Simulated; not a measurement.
# Bands by layer and vacuum level of the (211) face of fcc Ca (16-atom slab)

Wanted: the bands by layer, the work function or ionisation potential, and valence spectra of the (211) face of fcc Ca (16-atom slab).

Main program and level: unnamed code; DFT, PBE, plane-wave PAW, default files, scalar-relativistic, in the first sound run; inputs show where later runs differ.

## Step 1: The starting structure

It takes space group Fm-3m (No. 225, cubic). The conventional cell has a = 5.588 Å, b = 5.588 Å, c = 5.588 Å, α = 90.00°, β = 90.00°, γ = 90.00°. Nearest to Ca lie 12 Ca at 3.95 Å.

## Step 2: The crystal that the slab is cut from

The crystal itself, as given and without relaxation, is the reference for what the surface changes.

Input file input.yaml:

```yaml
crystal:
  lattice:
    - [0.0, 2.7942, 2.7942]
    - [2.7942, 0.0, 2.7942]
    - [2.7942, 2.7942, 0.0]
  atoms:
    - { symbol: Ca, position: [0.0, 0.0, 0.0] }
kpoints:
  mp_grid: { grid: [12, 12, 12] }
scf:
  occupations: { method: fermi_dirac, width: 0.05 }
  n_extra_bands: 12
hamiltonian:
  xc: pbe
  pseudopotentials: { kind: paw }
output:
  forces: true
  stress: true
  dos:
    projected: true
    de: 0.05
    e_range: [-30, 12]
    nscf_kmesh: { grid: [18, 18, 18] }
```

Run with:

```console
$ dft run input.yaml --threads 4 --pin off --max-ram 14336MiB --backend cpu --events-out ev --progress --plain --runs-dir out
```

Numbers of over 12 decimals in the logs are rounded to 6 here.

The log of the run:

```text
scf.n_extra_bands = 12 over 5 filled bands (N_el = 10.0): the run solves 17 bands
Engine: dft, aarch64-unknown-linux-gnu
Pseudopotentials: kind: paw
Pseudopotential: Ca, paw, valence charge 10, recommended cutoff 420 eV (normal), Ca.paw
Functional definition: PBE
  parameter kappa = 0.804
  parameter beta = 0.066725
  exchange = pbe_x(kappa = kappa, mu = beta*pi^2/3)
  correlation = pbe_c(beta = beta)
Crystal: 1 atoms, lattice volume = 43.632 Å³
Basis set: ecut = 420 eV, 869 PW (Γ), exchange–correlation on 54×54×54 points (8 copies of the dense FFT grid, shifted against one another)
Bands: 17, of which v1, the nominal top of the filled ones, is band 5 counted from 1 (4 counted from 0)
Symmetry: 48 space group operations
Space group: Fm-3m (ITA 225), of the structure as read, at distance tolerance 3.5e-5 Å
k-points: 72 of 1728
Non-local potential: Ca, projectors of the file, l = 0: 3, l = 1: 2, l = 2: 2
PAW form: soft (Blöchl's): semilocal exchange-correlation on the pseudo side does not see the compensation charge
PAW one-centre angular grid: Ca, 110 points (default); XC on 64 Gauss nodes
Initial density: superposition of atomic densities (neutral atoms: chi_scale 0, normalization atom), corrected by the library's trained network
Initial wavefunctions: pseudopotential atomic-orbital guess
Functional: x = pbe(κ = 0.804, μ = 0.219515), c = pbe(β = 0.066725)
SCF iter   1: F=—  HF=-1816.861948 eV  |F-HF|=—  |Δ(HF+E_count)|=         —  Δρ=7.78e-4  dr2=3.38e-4  ethr=1.77e-3  ⟨swp⟩=6.6  Hψ=8446  notcnv=0  defer=96
preconditioner: auto → none  [metal: Δε(μ)=0.023 eV  Ē_g=8.618 eV  σ=0.050 eV  W_gap=0.12  n_scr=8 (ndim 8)  ℏωp=8.0 eV  f_vac=0.000  D(μ)=1.53/eV (n_scr^D=14)  sad-step TF]
SCF iter   2: F=—  HF=-1816.861954 eV  |F-HF|=—  |Δ(HF+E_count)|=   6.23e-6  Δρ=4.61e-4  dr2=1.13e-4  ethr=3.38e-6  ⟨swp⟩=2.1  Hψ=2095  notcnv=0  defer=186
SCF iter   3: F=—  HF=-1816.862010 eV  |F-HF|=—  |Δ(HF+E_count)|=   5.59e-5  Δρ=1.67e-4  dr2=1.78e-5  ethr=1.13e-6  ⟨swp⟩=1.3  Hψ=927  notcnv=0  defer=186
SCF iter   4: F=—  HF=-1816.862003 eV  |F-HF|=—  |Δ(HF+E_count)|=   6.45e-6  Δρ=5.52e-5  dr2=1.49e-6  ethr=1.78e-7  ⟨swp⟩=2.3  Hψ=1265  notcnv=0  defer=186
iter 5 did not close the SCF: its close was put off for the readings that it lacked (scf_convergence_deferred on its scf_iter line)
SCF iter   5: F=-1816.862003 eV  HF=-1816.862003 eV  |F-HF|=3.13e-8  |Δ(HF+E_count)|=   2.94e-7  Δρ=8.44e-6  dr2=4.28e-8  ethr=1.49e-8  ⟨swp⟩=2.0  Hψ=1257  notcnv=0  defer=186
SCF iter   6: F=-1816.862003 eV  HF=-1816.862003 eV  |F-HF|=2.95e-9  |Δ(HF+E_count)|=   1.38e-8  Δρ=2.41e-6  dr2=3.26e-9  ethr=4.28e-10  ⟨swp⟩=6.3  Hψ=5739  notcnv=0
SCF 1 converged in 6 iterations: F = -1816.862003 eV  dr2 = 3.26e-9
  greatest PAW one-centre occupation: 0.996 electrons in one spin orbital (limit 2), on the Ca atom at site 0 (counted from 0), in its partial waves of l = 0
NSCF: frozen V_eff on 195 k-points
SCF converged after 6 iterations
Free energy (F): -1816.862003 eV
Harris-Foulkes:  -1816.862003 eV  (|F-HF|=2.95e-9)
Internal energy: -1816.849813 eV  (E = F + TS)
E sigma→0 (E₀):  -1816.855908 eV
Entropy (-TS):   -0.012190 eV (-12.190 meV/atom)
Fermi energy:    4.714196 eV
--- Per-component energies (eV) ---
  E_band       = -178.141084
  E_kinetic    = 275.169988
  E_local      = -858.645513  (includes V_loc(G=0)·N_el)
  E_nonlocal   = 63.605080
  E_hartree    = 287.680395
  E_xc         = -135.746169
  E_vxc        = -169.184451  (∫ρ·V_xc dr)
  E_paw        = -858.222259  (= ΣΔE_a)
  E_vpaw       = -64.445069  (= ΣTr[D̂ρ^β])
  E_aug_tail   = -0.000006  (compensation charges beyond the density's cutoff)
  E_ewald      = -590.691329
  E_smearing   = -0.012190  (= −TS)
  E_closure    = 0.000000  (closes the sum)
  Σ components = -1816.862003   (vs F -1816.862003, Δ=0.00e0)
--- Forces (eV/Å), atoms counted from 1 ---
  atom   1  Ca     0.00000000     0.00000000    -0.00000000
  max |Σ_I F_I| component: 7.40e-32 eV/Å
--- Stress (GPa, compression-positive) ---
       -0.547321      -0.000000       0.000000
        0.000000      -0.547321      -0.000000
        0.000000      -0.000000      -0.547321
  P = ⅓ Tr σ = -0.5473 GPa (-5.473 kbar)
--- Band table (eV; the first three rows and the last of 72) ---
  k-point 0: bands = [... 1 lower, -18.3114, -18.3114, -18.3114, 0.7526, 7.0044, 7.0044, 7.0044, 8.0304, ... 8 higher]
  k-point 1: bands = [... 1 lower, -18.3196, -18.3125, -18.3125, 0.8679, 6.8813, 7.0474, 7.0474, 7.9935, ... 8 higher]
  k-point 2: bands = [... 1 lower, -18.3421, -18.3156, -18.3156, 1.2064, 6.5573, 7.1320, 7.1320, 7.9453, ... 8 higher]
  k-point 71: bands = [... 1 lower, -18.3911, -18.3911, -18.3571, 4.9335, 5.3944, 5.3944, 7.1960, 8.8630, ... 8 higher]
```

The job ended after 2.1 s (4 threads of Arm Neoverse V2, shared host; peak memory 0.31 GiB).

Numbers from this step:

| Item | Value |
| --- | --- |
| free energy | -1816.8620 eV |
| energy at zero smearing | -1816.8559 eV |
| smearing term TS | 0.01219 eV |
| Fermi energy | 4.714 eV |
| symmetry operations | 48 |
| pressure | -0.5473 GPa |
| zero of energy | Fermi level |
| share of occupied states in no projected shell | 0.0633 of the occupied states in the window |
| DOS at the Fermi level | 1.498 states/eV/cell |

The DOS has structure finer than the step of the table below, so its rows give means over 1 eV, whole bins alone (the curve runs from -24.6 to 12.0 eV). Peaks (eV: height): total -23.0: 34.8, 3.9: 4.37; Ca 3d* 0.9: 2.85, 2.7: 3.40, 3.9: 4.34, 10.2: 1.92; Ca 4s -0.9: 0.638, 0.5: 0.186, 4.3: 0.272, 4.9: 0.305; Ca 4p -1.8: 0.00393, 4.3: 6.4e-4; Ca 3p -23.0: 34.8.

* holds the states left over by the projection beside any projected weight of its own. The DOS by E, zero at the Fermi level; means over each step; values in states/eV/cell:

```csv
E (eV),total,Ca 3d*,Ca 4s,Ca 4p,Ca 3p
-24,0,0,0,0,0
-23,6.00,0,0.00990,0,5.99
-22,0,0,0,0,0
-21,0,0,0,0,0
-20,0,0,0,0,0
-19,0,0,0,0,0
-18,0,0,0,0,0
-17,0,0,0,0,0
-16,0,0,0,0,0
-15,0,0,0,0,0
-14,0,0,0,0,0
-13,0,0,0,0,0
-12,0,0,0,0,0
-11,0,0,0,0,0
-10,0,0,0,0,0
-9,0,0,0,0,0
-8,0,0,0,0,0
-7,0,0,0,0,0
-6,0,0,0,0,0
-5,0,0,0,0,0
-4,0.0491,1.5e-4,0.0488,1.6e-4,0
-3,0.260,0.00299,0.255,0.00210,0
-2,0.444,0.0232,0.417,0.00375,0
-1,0.727,0.154,0.571,0.00279,0
0,1.16,0.893,0.261,5.7e-4,0
1,2.14,2.11,0.0361,2.1e-4,0
2,1.64,1.64,0.00364,4.0e-5,0
3,2.43,2.39,0.0337,3.5e-5,0
4,3.02,2.94,0.0824,1.8e-4,0
5,1.15,0.970,0.176,2.2e-4,0
6,1.06,0.998,0.0653,1.2e-4,0
7,1.22,1.21,0.0169,5.3e-5,0
8,1.15,1.15,0.00441,2.8e-5,0
9,1.08,1.08,0.00172,1.3e-5,0
10,1.50,1.50,0.00432,2.5e-5,0
11,1.13,1.13,0.00213,1.6e-5,0
```

The spectra weight each projected shell by its atomic cross section (Dirac–Hartree–Slater) and angular factor, for unpolarised light with the analyser at 54.7° from the beam. Broadening, on top of any smearing of the DOS itself: a Gaussian of 0.35 eV and a Lorentzian of 0.1 eV plus 0.05 times the binding energy (full widths), Fermi edge at 77 K. Curves are cut 10 eV under the photon energy, above any shell that the free atom's threshold puts out of reach, or at the lower edge of the window: 11.2 eV at 21.2 eV, 24.6 eV at 60 eV, 24.6 eV at 1486.7 eV, 24.6 eV at 5950 eV and 24.6 eV at 9251.7 eV. Dipole terms alone, which is rough above 3 keV; no background, satellites or final-state effects.

How the area divides among the shells (%):

```csv
shell,21.2 eV,60 eV,1486.7 eV,5950 eV,9251.7 eV
Ca 4s,7.0,3.7,3.6,10.8,15.2
Ca 3p,0.0,69.6,96.2,89.2,84.8
Ca 3d*,93.0,26.7,0.2,0.0,0.0
```

Cross sections used, in Mb an electron:

```
 shell  21.2 eV  60 eV  1486.7 eV  5950 eV  9251.7 eV
 Ca 4s    0.084  0.036     1.7e-4   6.9e-6     2.2e-6
 Ca 3p        -   0.17     0.0011   1.5e-5     3.2e-6
Ca 3d*      3.3   0.77     3.2e-5   9.2e-8     1.3e-8
```

At the Fermi level the DOS is 1.50 states/eV a cell.

## Step 3: Relaxing the atoms

System of this step: Ca. The cell holds 16 atoms: 16 Ca. Its edges and angles: a = 3.952 Å, b = 12.496 Å, c = 31.111 Å, α = 90.0°, β = 90.0°, γ = 129.2°. It derives from Ca. How the cell was made: stoichiometric; both faces alike. Regions: L1, 1 atom (1 Ca); L2, 1 atom (1 Ca); L3, 1 atom (1 Ca); mid, 4 atoms (4 Ca); rest, 9 atoms (9 Ca). Vacuum lies along c.

The cut or typed positions aren't at rest, and spectra shift with geometry, so the relaxation comes first. 6 atoms are held to stand for the bulk.

Input file input.yaml:

```yaml
crystal:
  lattice:
    - [3.951595536, 0.0, 0.0]
    - [-7.903191072, 9.679392733, 0.0]
    - [0.0, 0.0, 31.1109105982]
  atoms:
    - { symbol: Ca, position: [0.041666667, 0.020833333, 0.77499855] }
    - { symbol: Ca, position: [0.875, 0.6875, 0.738332077] }
    - { symbol: Ca, position: [0.708333333, 0.354166667, 0.701665603] }
    - { symbol: Ca, position: [0.541666667, 0.020833333, 0.66499913] }
    - { symbol: Ca, position: [0.375, 0.6875, 0.628332657] }
    - { symbol: Ca, position: [0.208333333, 0.354166667, 0.591666183] }
    - { symbol: Ca, position: [0.041666667, 0.020833333, 0.55499971] }
    - { symbol: Ca, position: [0.875, 0.6875, 0.518333237] }
    - { symbol: Ca, position: [0.708333333, 0.354166667, 0.481666763] }
    - { symbol: Ca, position: [0.541666667, 0.020833333, 0.44500029] }
    - { symbol: Ca, position: [0.375, 0.6875, 0.408333817] }
    - { symbol: Ca, position: [0.208333333, 0.354166667, 0.371667343] }
    - { symbol: Ca, position: [0.041666667, 0.020833333, 0.33500087] }
    - { symbol: Ca, position: [0.875, 0.6875, 0.298334397] }
    - { symbol: Ca, position: [0.708333333, 0.354166667, 0.261667923] }
    - { symbol: Ca, position: [0.541666667, 0.020833333, 0.22500145] }
kpoints:
  mp_grid: { grid: [10, 10, 1] }
scf:
  occupations: { method: fermi_dirac, width: 0.05 }
  n_extra_bands: 13
hamiltonian:
  xc: pbe
  pseudopotentials: { kind: paw }
output:
  forces: true
  write_potential: true
  volumetric_format: []
relax:
  f_tol: 0.03
  max_steps: 45
  constraints: [{ sites: [5, 6, 7, 8, 9, 10] }]
```

The log of the run:

```text
[...]
Crystal: 16 atoms, lattice volume = 1189.963 Å³
Basis set: ecut = 420 eV, 23271 PW (Γ), exchange–correlation on 54×180×432 points (8 copies of the dense FFT grid, shifted against one another)
Bands: 93, of which v1, the nominal top of the filled ones, is band 80 counted from 1 (79 counted from 0)
Symmetry: 4 space group operations
[...]
k-points: 36 of 100
[...]
SCF iter   1: F=—  HF=-29067.476316 eV  |F-HF|=—  |Δ(HF+E_count)|=         —  Δρ=2.97e-3  dr2=8.03e0  ethr=1.77e-3  ⟨swp⟩=15.9  Hψ=18832  notcnv=0
[...]
SCF iter   6: F=-29067.314481 eV  HF=-29067.314485 eV  |F-HF|=3.48e-6  |Δ(HF+E_count)|=   1.90e-5  Δρ=1.37e-5  dr2=7.43e-6  ethr=1.41e-8  ⟨swp⟩=18.6  Hψ=36564  notcnv=0
SCF 1 converged in 6 iterations: F = -29067.314481 eV  dr2 = 7.43e-6
[...]
relax step   1: F+E_penalty+E_count = -29067.31448141 eV  Δ(F+E_penalty+E_count) = +0.000e0 eV  max|allowed force component| = 1.961e-1 eV/Å  Δτ_max = 0.0000 Å  (6 SCF iters, dr2 threshold 2.25e-5 eV, accepted)
[...]
iter 1 solved again at ethr=2.25e-4 eV; its pass at ethr=3.10e-3 eV (dr2=3.60e-1 eV) is discarded
[...]
SCF iter   6: F=-29067.356772 eV  HF=-29067.356773 eV  |F-HF|=2.69e-7  |Δ(HF+E_count)|=   2.96e-8  Δρ=5.31e-6  dr2=1.38e-6  ethr=1.50e-9  ⟨swp⟩=16.9  Hψ=33167  notcnv=0
SCF 2 converged in 6 iterations: F = -29067.356772 eV  dr2 = 1.38e-6
relax step   2: F+E_penalty+E_count = -29067.35677244 eV  Δ(F+E_penalty+E_count) = -4.229e-2 eV  max|allowed force component| = 1.221e-1 eV/Å  Δτ_max = 0.1116 Å  (6 SCF iters, dr2 threshold 2.40e-6 eV, accepted)
SCF iter   1: F=—  HF=-29067.380708 eV  |F-HF|=—  |Δ(HF+E_count)|=         —  Δρ=1.16e-3  dr2=2.95e-1  ethr=1.14e-3  ⟨swp⟩=5.1  Hψ=7350  notcnv=0
[...]
SCF iter   7: F=-29067.376141 eV  HF=-29067.376141 eV  |F-HF|=8.59e-8  |Δ(HF+E_count)|=   1.76e-7  Δρ=4.02e-6  dr2=3.22e-7  ethr=5.82e-10  ⟨swp⟩=15.3  Hψ=30953  notcnv=0
SCF 3 converged in 7 iterations: F = -29067.376141 eV  dr2 = 3.22e-7
  Residual-converged pass: ⟨swp⟩=1.1  Hψ=3495  notcnv=0  max |occ|·‖R‖ = 7.1e-9 eV (tolerance 1.0e-8 eV)  dr2=3.22e-7  dr2_onsite=2.12e-8  max |Δocc| = 9.5e-11
relax step   3: F+E_penalty+E_count = -29067.37614125 eV  Δ(F+E_penalty+E_count) = -1.937e-2 eV  max|allowed force component| = 2.689e-2 eV/Å  Δτ_max = 0.1165 Å  (7 SCF iters, dr2 threshold 9.31e-7 eV, accepted)
[...]
relax step   4: F+E_penalty+E_count = -29067.37614138 eV  Δ(F+E_penalty+E_count) = -1.302e-7 eV  max|allowed force component| = 2.689e-2 eV/Å  Δτ_max = 0.0000 Å  (3 SCF iters, accepted)
SCF iter   1: F=—  HF=-29067.378500 eV  |F-HF|=—  |Δ(HF+E_count)|=         —  Δρ=4.34e-4  dr2=2.14e-2  ethr=2.43e-4  ⟨swp⟩=4.8  Hψ=6049  notcnv=0
[...]
SCF iter   7: F=-29067.378037 eV  HF=-29067.378037 eV  |F-HF|=2.15e-8  |Δ(HF+E_count)|=   7.82e-8  Δρ=1.42e-6  dr2=3.49e-8  ethr=6.25e-11  ⟨swp⟩=13.8  Hψ=24696  notcnv=0
SCF 5 converged in 7 iterations: F = -29067.378037 eV  dr2 = 3.49e-8
relax step   5: F+E_penalty+E_count = -29067.37803740 eV  Δ(F+E_penalty+E_count) = -1.896e-3 eV  max|allowed force component| = 1.072e-2 eV/Å  Δτ_max = 0.0375 Å  (7 SCF iters, accepted)
NSCF: frozen V_eff on 36 k-points
the band table was solved once a step of the walk had ended and its energy, with any forces and stress, was formed, with the checks that follow a solve (16935 applications of the Hamiltonian). They found nothing against the state; the energy, forces and stress were not computed again (output.eigenvalues in the input reference)
WARN: The output density's exchange-correlation potential varies sharply where the density is thin. Do not read a vacuum level from v_tot or v_xc, or from such a field of the output density. On a cell that repeats whose density bears no net charge and no dipole along the vacuum's axis use v_es (v_loc + v_h of the components); under efield.dipole_correction with no amplitude use v_es + v_field, which holds any externa [...]
SCF converged after 7 iterations
Free energy (F): -29067.378037 eV
[...]
Internal energy: -29067.194030 eV  (E = F + TS)
E sigma→0 (E₀):  -29067.286034 eV
Entropy (-TS):   -0.184008 eV (-11.500 meV/atom)
Fermi energy:    1.710109 eV
[...]
--- Forces (eV/Å), atoms counted from 1 ---
  atom   1  Ca     0.00000000    -0.00380737     0.00504473
  atom   2  Ca     0.00000000    -0.00051598     0.00173140
  atom   3  Ca     0.00000000    -0.00542273    -0.00220167
  atom   4  Ca     0.00000000     0.01072145    -0.00472873
  atom   5  Ca     0.00000000    -0.00701327    -0.00501522
  atom   6  Ca     0.00000000     0.01061044    -0.08043472
  atom   7  Ca     0.00000000     0.00600732    -0.04772976
  atom   8  Ca     0.00000000    -0.01047910    -0.01913091
  atom   9  Ca     0.00000000     0.01047910     0.01913091
  atom  10  Ca     0.00000000    -0.00600732     0.04772976
  atom  11  Ca     0.00000000    -0.01061044     0.08043472
  atom  12  Ca     0.00000000     0.00701327     0.00501522
  atom  13  Ca     0.00000000    -0.01072145     0.00472873
  atom  14  Ca     0.00000000     0.00542273     0.00220167
  atom  15  Ca     0.00000000     0.00051598    -0.00173140
  atom  16  Ca     0.00000000     0.00380737    -0.00504473
  max |Σ_I F_I| component: 1.47e-17 eV/Å
--- Band table (eV; the first three rows and the last of 36) ---
  k-point 0: bands = [... 76 lower, 0.7070, 0.8169, 1.0353, 1.1402, 1.7032, 1.7888, 2.0889, 2.0946, ... 9 higher]
  k-point 1: bands = [... 76 lower, 0.6681, 0.8930, 1.0207, 1.2189, 1.6981, 1.7959, 2.0537, 2.1326, ... 9 higher]
  k-point 2: bands = [... 76 lower, 0.7402, 0.8408, 1.2020, 1.3206, 1.6825, 1.8219, 2.0252, 2.0697, ... 9 higher]
  k-point 35: bands = [... 76 lower, 1.5327, 1.5327, 1.6383, 1.6383, 1.8553, 1.8553, 1.9677, 1.9677, ... 9 higher]
--- Relaxed structure (5 steps of the walk, 5 accepted, 0 SCFs on fresh bases) ---
  F+E_penalty+E_count = -29067.37803740 eV   max|allowed force component| = 1.072e-2 eV/Å
  atoms:
    - { symbol: Ca, position: [0.045259, 0.022630, 0.766501] }
    - { symbol: Ca, position: [0.884762, 0.692381, 0.733473] }
    - { symbol: Ca, position: [0.708054, 0.354027, 0.698566] }
    - { symbol: Ca, position: [0.540514, 0.020257, 0.662857] }
    - { symbol: Ca, position: [0.373072, 0.686536, 0.627377] }
    - { symbol: Ca, position: [0.208333, 0.354167, 0.591666183] }
    - { symbol: Ca, position: [0.041667, 0.020833, 0.55499971] }
    - { symbol: Ca, position: [0.875000, 0.687500, 0.518333237] }
    - { symbol: Ca, position: [0.708333, 0.354167, 0.481666763] }
    - { symbol: Ca, position: [0.541667, 0.020833, 0.44500029] }
    - { symbol: Ca, position: [0.375000, 0.687500, 0.408333817] }
    - { symbol: Ca, position: [0.210262, 0.355131, 0.372623] }
    - { symbol: Ca, position: [0.042819, 0.021410, 0.337143] }
    - { symbol: Ca, position: [0.875279, 0.687639, 0.301434] }
    - { symbol: Ca, position: [0.698571, 0.349286, 0.266527] }
    - { symbol: Ca, position: [0.538074, 0.019037, 0.233499] }
```

The job ended after 5.1 min (4 threads; peak memory 4 GiB; 20 min of CPU time).

Relaxation path:

```csv
step,energy less that of the first step (eV),largest force component (eV/Å)
1,0.0000,0.1961
2,-0.0423,0.1221
3,-0.0617,0.0269
4,-0.0617,0.0269
5,-0.0636,0.0107
```

The run keeps the 4 symmetry operations that it works with, so distortions that break them were not tested.

The atoms that moved most (Å):

```csv
atom,dx,dy,dz,length
Ca1,0.000,0.017,-0.264,0.265
Ca16,0.000,-0.017,0.264,0.265
Ca15,0.000,-0.047,0.151,0.158
Ca2,0.000,0.047,-0.151,0.158
Ca3,0.000,-0.001,-0.096,0.096
Ca14,0.000,0.001,0.096,0.096
Ca13,0.000,0.006,0.067,0.067
Ca4,0.000,-0.006,-0.067,0.067
```

Numbers from this step:

| Quantity | Value |
| --- | --- |
| free energy | -29067.3780 eV |
| energy at zero smearing | -29067.2860 eV |
| smearing term TS | 0.1840 eV |
| Fermi energy | 1.710 eV |
| symmetry operations | 4 |
| work function, upper face | 2.774 eV |
| work function, lower face | 2.774 eV |

The relaxation ends 4.0 meV an atom lower, with a largest force component of 0.011 eV/Å on the free atoms.

(Continued in part 2 of 3.)

[Logs are printed without paths, hosts, clocks, repeated set-up lines and the standing remarks that a program may print on its own settings, such as how far it seeks lower states.]

[Hosts, paths, dates, database ids (printed as entryN), source tags and the programs' standing remarks are cut or masked in the printed files.]

[Maps of the electrostatic potential energy from the program leave out the sawtooth potential of an applied field or a dipole correction, so their vacuum need not be flat; work functions include it.]
